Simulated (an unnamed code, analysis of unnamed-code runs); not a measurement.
# Charge state +1 of Al_i (6-fold void) in AlAs (F-43m), part 2 of 2

How does the lattice of AlAs (F-43m) respond to Al_i (6-fold void) at charge +1, and which states lie at the filling edge? The model is a cell of 54 host atoms with 1 Al put in.

unnamed code; plane-wave PAW DFT, PBE; relaxation and single points of a defect supercell at fixed charge in a uniform background.

So far: Set-up; Relaxation, PBE.

## 3. Levels and charges at this geometry

Level of this step: plane-wave PAW DFT, PBE; single point of a charged defect supercell on the structure relaxed with PBE; PAW set soft_1 (unnamed code).

Defect states can disperse in a cell of this size, so the energy is taken again at a 2×2×2 shifted mesh, on the relaxed structure. This run also reports how far each state near the gap is spread.

The sampling is now a 2×2×2 shifted mesh.

qp1.point/input.yaml

```yaml
crystal:
  checkpoint: "../qp1.relax_smeared.run"
  host: checkpoint
total_charge: 1
basis:
  ecutwfc: 420
  xc_grid: 2
hamiltonian:
  xc: pbe
  pseudopotentials: { kind: paw, paw: { folder: soft_1 } }
kpoints:
  mp_grid: { grid: [2, 2, 2], shift: [0.5, 0.5, 0.5] }
scf:
  occupations: { method: fermi_dirac, width: 0.01 }
  max_iter: 100
output:
  forces: true
  eigenvalues: true
  charged_corrections:
    epsilon: 9.51
    static_epsilon: 11.54
    defect_position: [0.208333, 0.208333, 0.708333]
  eigenstates: { localisation: true }
  populations: true
  band_densities: [{ bands: [v1, v1] }, { bands: [c1, c1] }]
  write_density: true
  write_potential: true
  volumetric_format: npy
checkpoint:
  read: "../qp1.relax_smeared.run"
  write: "../qp1.point.run"
  compress: false
  write_wavefunctions: false
  write_every: 100000
```

Command:

```
dft run input.yaml --threads 4 --pin off --max-ram 11304MiB --backend cpu --events-out ev --progress --plain --runs-dir out
```

Numbers of over 12 decimals in the logs are rounded to 6 here.

Output:

```text
[...]
Warning: at least one further symmetry operation maps every atom of the structure, as the run holds it, onto an atom to within 2.98e-5 (fractional), and is not used: no operation is sought that the atoms, as the run holds them, miss by more than 2.00e-5, [...]
crystal.checkpoint: the structure is that of <dir>, a `relax` run, at its step 8: its result, under pbe at a charge of 1 e; 55 atoms read, 0 with a starting moment; crystal.structure_sha256 for this input is
[...]
Crystal: 55 atoms, lattice volume = 1268.332 Å³
Basis set: ecut = 420 eV, 24933 PW (Γ), exchange–correlation on 180×180×180 points (8 copies of the dense FFT grid, shifted against one another)
Bands: 299, of which v1, the nominal top of the filled ones, is band 244 counted from 1 (243 counted from 0)
Symmetry: 1 space group operations
[...]
k-points: 4 of 8 (time reversal used)
[...]
Stability of the state it starts from, as read at its close in the unpolarized treatment: not read negative (Ritz values of 1 − χ₀K, real part plus size of imaginary part, from 0.97 to 1.2, by its mixing steps under no symmetry)
[...]
iter 1 solved again at ethr=1.15e-4 eV; its pass at ethr=3.10e-3 eV (dr2=5.62e-1 eV) is discarded
[...]
SCF iter   8: F=-146196.580213 eV  HF=-146196.580213 eV  |F-HF|=3.72e-8  |Δ(HF+E_count)|=   2.54e-7  Δρ=1.34e-6  dr2=4.75e-8  ethr=2.05e-11  ⟨swp⟩=12.8  Hψ=10071  notcnv=0
SCF 1 converged in 8 iterations: F = -146196.580213 eV  dr2 = 4.75e-8
[...]
SCF converged after 8 iterations
Free energy (F): -146196.580213 eV
[...]
Internal energy: -146196.580213 eV  (E = F + TS)
E sigma→0 (E₀):  -146196.580213 eV
Fermi energy:    7.145174 eV
[...]
--- Forces (eV/Å), atoms counted from 1 ---
  atom   1  Al    -0.02785986    -0.02782738     0.05236496
  atom   2  As     0.00000201     0.00013839     0.00876060
  [... 3 atoms left out ...]
  atom   6  As     0.01429105     0.01417770    -0.29770274
  [... 3 atoms left out ...]
  atom  10  As     0.01207827    -0.29516387     0.01596703
  atom  11  Al     0.15840825    -0.16671020    -0.16729469
  atom  12  As     0.30225520     0.00741006     0.00722399
  [... 9 atoms left out ...]
  atom  22  As    -0.29646981     0.01212528     0.01589086
  atom  23  Al    -0.16575094     0.15897261    -0.16757111
  atom  24  As     0.00720294     0.30205469     0.00725693
  [... 3 atoms left out ...]
  atom  28  As     0.00553698     0.00585895     0.30086621
  atom  29  Al     0.14838887     0.14881877     0.14716271
  [... 25 atoms left out ...]
  atom  55  Al    -0.00521561    -0.00408192     0.00167861
  max |Σ_I F_I| component: 7.42e-6 eV/Å
--- Charged-cell corrections in eV (Makov–Payne, q = +1.000 e, ε = 9.510 of the electrons, 11.540 with the ions) ---
[...]
E_corr1          = +0.202009  (monopole, q²α_M/2εL)
  F Makov-Payne    = n/a  (the rows are of the electrons' constant alone; dft place-levels tells what screens the charge)
[...]
--- Band table (eV) ---
[...]
[... further k-points left out ...]
--- Löwdin populations: 55 sites ---
  site symbol       q [e]
     0     Al      2.6186
     1     As     15.3161
  [... 3 atoms left out ...]
     5     As     15.2479
  [... 3 atoms left out ...]
     9     As     15.2483
    10     Al      2.6435
    11     As     15.2492
  [... 9 atoms left out ...]
    21     As     15.2484
    22     Al      2.6435
    23     As     15.2493
  [... 3 atoms left out ...]
    27     As     15.2497
    28     Al      2.6409
  [... 25 atoms left out ...]
    54     Al      2.7984
  spilling = 0.003075 (of n_electrons = 488.000000)
--- Band densities, each state counted as filled ---
  window                                       electrons  max residual (eV)  cut levels
  bands: [v1, v1]                               2.000000             2.7e-9           0
  bands: [c1, c1]                               2.000000             3.3e-4           0
```

The job ended after 1.9 min (4 threads of Arm Neoverse V2, shared host; peak memory 6.4 GiB; 7.2 min of CPU time).

Under PBE at a 2×2×2 shifted mesh the largest force component on this structure is 0.30 eV/Å, so it isn't at rest in these settings.

States next to the filling edge at the first k-point, on the run's own zero (eigenstates.tsv). The participation number counts the atoms that a state is spread over, of 55; bands count from 0.

```tsv
spin	band	energy (eV)	occupation	participation	largest share on	share
both	238	5.240	2.00	39.3	As8	0.04
both	239	5.381	2.00	45.0	As16	0.03
both	240	5.381	2.00	45.1	As2	0.03
both	241	5.768	2.00	42.2	As50	0.04
both	242	5.768	2.00	42.1	As50	0.04
both	243	6.337	2.00	13.2	Al55	0.24
both	244	7.623	0.00	27.4	Al55	0.11
both	245	7.784	0.00	46.9	Al11	0.04
both	246	7.785	0.00	47.0	Al27	0.04
both	247	7.973	0.00	46.7	Al1	0.04
both	248	8.018	0.00	38.1	Al27	0.05
```

Under PBE at the first k-point of a 2×2×2 shifted mesh, the highest filled state is spread over 13 of 55 atoms, and the lowest empty one, 1.29 eV above it, is spread over 27 of 55 atoms.

Löwdin populations of the atoms near the centre, and their excess over far atoms of the same element, which can also hold differences between inequivalent host sites (the log counts sites from 0):

```tsv
atom	distance from the centre (Å)	electrons	excess
Al55	1.21	2.798	0.189
As12	2.36	15.249	-0.061
As24	2.37	15.249	-0.061
As6	2.37	15.248	-0.062
Al29	2.50	2.641	0.032
Al11	2.50	2.644	0.034
Al23	2.51	2.644	0.034
As28	3.68	15.250	-0.060
```

Smooth density of the highest filled band in the ab plane at fractional z = 0.708, through the centre, with atoms of Al and As within 0.45 Å of it.

Values in units of 1e-2 Å⁻³, 13 rows by 16 columns, each cell a mean:
```
0.2 0.3 0.1 0.3 0.5 0.2 0.5 0.2 0.1 0.4 0.2 0.0 0.1 0.1 0.0 0.0
0.1 0.1 0.1 0.0 0.1 0.3 0.4 0.1 0.0 0.1 0.1 0.1 0.1 0.1 0.0 0.1
0.1 0.2 0.1 0.1 0.1 0.3 1.1 0.7 0.1 0.1 0.1 0.1 0.1 0.1 0.1 0.1
0.1 0.2 0.1 0.0 0.0 0.1 0.1 0.2 0.1 0.0 0.0 0.0 0.1 0.2 0.1 0.0
0.2 0.2 0.1 0.1 0.0 0.1 0.2 0.2 0.2 0.2 0.1 0.0 0.1 0.1 0.1 0.2
0.7 0.3 0.1 0.0 0.1 0.1 0.2 0.2 0.2 0.2 0.2 0.1 0.1 0.1 0.1 0.3
0.2 0.2 0.1 0.1 0.1 0.3 0.3 0.2 0.2 0.2 0.2 0.1 0.4 0.2 0.0 0.1
1.0 1.0 1.2 0.9 0.4 0.4 1.1 0.5 0.1 0.2 0.2 0.1 0.8 1.0 0.2 0.5
0.6 0.4 0.5 0.4 0.4 0.2 0.4 0.5 0.1 0.1 0.1 0.1 0.2 0.5 0.2 0.3
0.6 0.2 1.1 1.4 0.4 0.4 0.6 0.1 0.0 0.1 0.0 0.0 0.1 0.0 0.1 0.6
0.9 0.7 0.7 2.2 1.2 0.3 1.2 0.4 0.0 0.1 0.1 0.0 0.1 0.1 0.0 0.2
0.3 0.7 0.9 0.4 0.4 0.3 1.2 0.4 0.2 0.2 0.1 0.2 0.1 0.2 0.1 0.2
0.7 0.3 0.7 0.9 0.4 0.5 1.2 0.4 0.4 0.7 0.2 0.1 0.1 0.1 0.1 0.3
```
Columns run along a (12.2 Å), rows up along b (12.2 Å). Atoms in or near the plane, at fractional coordinates: Al at (0.00, 0.00), As at (0.08, 0.08), Al at (0.98, 0.34), As at (0.08, 0.41), Al at (0.00, 0.67), As at (0.08, 0.75), Al at (0.34, 0.98), As at (0.42, 0.08), Al at (0.34, 0.34), Al at (0.33, 0.67), Al at (0.67, 0.00), As at (0.75, 0.08), Al at (0.67, 0.33), Al at (0.67, 0.67) and more.

Smooth density of the lowest empty band in the ab plane at fractional z = 0.708, through the centre, with atoms of Al and As within 0.45 Å of it.

Values in units of 1e-2 Å⁻³, 13 rows by 16 columns, each cell a mean:
```
0.1 0.2 0.1 0.2 0.2 0.1 0.2 0.2 0.2 0.6 0.4 0.1 0.1 0.2 0.2 0.2
0.1 0.1 0.1 0.2 0.2 0.1 0.1 0.2 0.2 0.2 0.3 0.1 0.1 0.2 0.2 0.2
0.1 0.1 0.2 0.1 0.2 0.2 0.1 0.1 0.1 0.1 0.0 0.2 0.3 0.3 0.1 0.1
0.1 0.1 0.1 0.0 0.1 0.1 0.1 0.1 0.0 0.0 0.0 0.1 0.2 0.2 0.1 0.1
0.2 0.1 0.1 0.1 0.1 0.1 0.1 0.1 0.1 0.1 0.1 0.0 0.0 0.1 0.4 0.4
0.3 0.2 0.2 0.2 0.2 0.1 0.1 0.1 0.1 0.1 0.1 0.0 0.0 0.1 0.3 0.5
0.1 0.3 0.4 0.2 0.2 0.1 0.2 0.2 0.1 0.1 0.1 0.1 0.1 0.1 0.2 0.2
0.2 0.4 0.6 0.3 0.3 0.1 0.2 0.2 0.1 0.1 0.1 0.1 0.1 0.1 0.1 0.2
0.2 0.2 0.2 0.5 0.6 0.2 0.2 0.1 0.1 0.1 0.1 0.1 0.1 0.2 0.1 0.1
0.1 0.1 0.2 0.7 1.4 0.7 0.3 0.2 0.2 0.2 0.1 0.1 0.1 0.2 0.2 0.2
0.2 0.2 0.1 0.3 0.4 0.3 0.3 0.4 0.2 0.2 0.1 0.0 0.1 0.2 0.2 0.1
0.2 0.4 0.3 0.1 0.1 0.2 0.5 0.6 0.3 0.2 0.1 0.1 0.1 0.1 0.1 0.1
0.1 0.2 0.3 0.1 0.1 0.2 0.3 0.2 0.2 0.3 0.2 0.1 0.1 0.1 0.1 0.1
```
Columns run along a (12.2 Å), rows up along b (12.2 Å). Atoms in or near the plane, at fractional coordinates: Al at (0.00, 0.00), As at (0.08, 0.08), Al at (0.98, 0.34), As at (0.08, 0.41), Al at (0.00, 0.67), As at (0.08, 0.75), Al at (0.34, 0.98), As at (0.42, 0.08), Al at (0.34, 0.34), Al at (0.33, 0.67), Al at (0.67, 0.00), As at (0.75, 0.08), Al at (0.67, 0.33), Al at (0.67, 0.67) and more.

Valence density in the ab plane at fractional z = 0.708, through the centre, with atoms of Al and As within 0.45 Å of it. It is the smooth field of the valence electrons, not physical close to the nuclei.

Ten steps, logarithmic in the rise over the least value, from '0' (0.0 e/Å³) to '9' (7.6 e/Å³), each cell a mean:
```
1222222222111222222221112222222221
2221100011222221100112222211001122
3332100001233321000001233321000012
3444310000234443210001244432100012
3577532101234565321011245764311012
3589853221234698643212345997432112
3457754332233468654322234676543222
2334443332123344443321123344433321
1222222222111222222221112222222221
2221100011222221100112222211000122
3332100001233332100012333321000012
3444310000234443210001344432100012
3577532101234676431112346764311012
3589853221234689643212346986432222
3457754332223456644322234665443222
2334443332112333433321123333333211
1222222222111222222221112222222211
2222222222222221000112222211001122
3332211112233332100001233321000012
3444322112234443210001244432100012
3577532212234676421011245764311012
3589853322234799643212246997432112
3457754332233467644322234676543222
2334443332123334443321123344433321
```
Columns run along a (12.2 Å), rows up along b (12.2 Å). Atoms in or near the plane, at fractional coordinates: Al at (0.00, 0.00), As at (0.08, 0.08), Al at (0.98, 0.34), As at (0.08, 0.41), Al at (0.00, 0.67), As at (0.08, 0.75), Al at (0.34, 0.98), As at (0.42, 0.08), Al at (0.34, 0.34), Al at (0.33, 0.67), Al at (0.67, 0.00), As at (0.75, 0.08), Al at (0.67, 0.33), Al at (0.67, 0.67) and more.

From the caveats of place-levels on the PBE run of this state at a 2×2×2 shifted mesh, each cut to its opening words:

- charge +1: it parts from the run at its places by a charge that spreads by about 3.1 Å along one vector (1.7 Å or more is wide), by its potential at epsilon 9.51, taken [...]
- charge +1: the host's ions (past the first shell or, of a walk that freed a part, those that it held) aren't shown at rest: they stand up to 0.131 Å off their sites, 2.21 [...]

## 4. Results

```yaml
charge: +1
total_moment: none, the run has no spin polarisation
energy_gained_in_the_first_finished_relaxation_of_this_state_as_set_up: 2.91 eV, from the start as set up
largest_displacement_from_the_places_given_at_the_start: 1.21 Å
neighbours_of_al55: Al 2.63, Al 2.63, Al 2.63, Al 2.63, As 2.84, As 2.84, As 2.85, As 2.85, As 2.85, As 2.85 Å
highest_filled_state_at_the_first_k_point: spread over 13 of 55 atoms
lowest_empty_state_at_the_first_k_point: 1.29 eV above it, spread over 27 of 55 atoms
```

What this shows: At charge +1 the cell relaxes by 2.91 eV from its start (a figure that depends in part on that start) in its first finished relaxation; after the last one (PBE) atoms stand up to 1.21 Å from the places given at the start; at the first k-point the highest filled state is spread over 13 of 55 atoms and the lowest empty one lies 1.29 eV above it. place-levels (PBE) holds charge +1 at 0 μB, and puts (+2/+1) at 0.23 eV above the valence top, with a gap of 1.50 eV. The energy fell by 2.909 eV from the randomly displaced start; against the sites as typed, Al55 ends farthest off, by 1.21 Å, once the mean shift is taken out. Al55 ends 1.21 Å from where it was put, so the defect's name tells the start alone. Against a neutral run at the same places, place-levels reads the difference in charge as wide (3.10 Å where it is widest against the cell, wide from 1.72 Å); the carrier so read can be that of either run. What this leaves open: PBE makes the gap too small and tends to spread out bound carriers; force components of up to 0.30 eV/Å remain in a run at the final settings.

[Logs are printed without paths, hosts, clocks, repeated set-up lines and the standing remarks that a program may print on its own settings, such as how far it seeks lower states.]

[Hosts, paths, dates, database ids (printed as entryN), source tags and the programs' standing remarks are cut or masked in the printed files.]

[A defect's name tells the site on which it was built; relaxed atoms can leave that site.]

[For some hosts the program warned that the k-mesh of the response run may be too coarse for force constants and the static dielectric constant; such warnings are not shown here.]
